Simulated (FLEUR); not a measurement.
Computed results, one entry a study.

```xyz
5
Lattice="-1.927 1.927 5.353 1.927 -1.927 5.353 1.927 1.927 -5.353" Properties=species:S:1:pos:R:3 pbc="T T T" subject="YCr2Si2: parallel and opposed starts" method="PBE; all-electron FLAPW, Dirac cores, scalar-relativistic bands" program="FLEUR MaX-R8.1" settings_of_one_run="kmax 4.29 1/bohr, gmax 12.9 1/bohr, muffin tin radii Y: 2.8, Cr: 2.51, Si: 1.75 bohr, lmax Y: [10, 8], Cr: [10, 8], Si: [6, 4], hist occupations, smearing width 0.08 eV, mixer Anderson, mixing 0.05, max iterations 90, stop 2.00e-5 me/bohr³, collinear spin, 10×10×10 k-mesh, mesh matched on, starting moments 0 2.5 -2.5 0 0 μB" cost="4 runs, 29 min in all on 4 MPI ranks of Arm Neoverse V1, shared host (the runs of this entry)" notes="This is the lowest of 3 finished starts, no proof of the ground state." lowest_state_found="antiferromagnetic (initial antiferro +-)" largest_site_spin_moment="1.94 μB" next_finished_state="ferromagnetic, 123 meV a seeded atom higher" energy_gained_by_spin_polarisation="144 meV a seeded atom"
Y     0.000    0.000    0.000
Cr    0.000    1.927    2.677
Cr    1.927    0.000    2.677
Si    0.000    0.000    6.591
Si    0.000    0.000    4.115
```

[Logs and program files are shortened in this print: banners, set-up blocks, solver, clock and traceback lines can be left out without a mark of their own.]

[Logs are printed without paths, hosts, clocks, repeated set-up lines and the standing remarks that a program may print on its own settings, such as how far it seeks lower states.]

[Hosts, paths, dates, database ids (printed as entryN), source tags and the programs' standing remarks are cut or masked in the printed files.]

[Where a cell is said to come from a database of computed structures, the database is the Materials Project.]
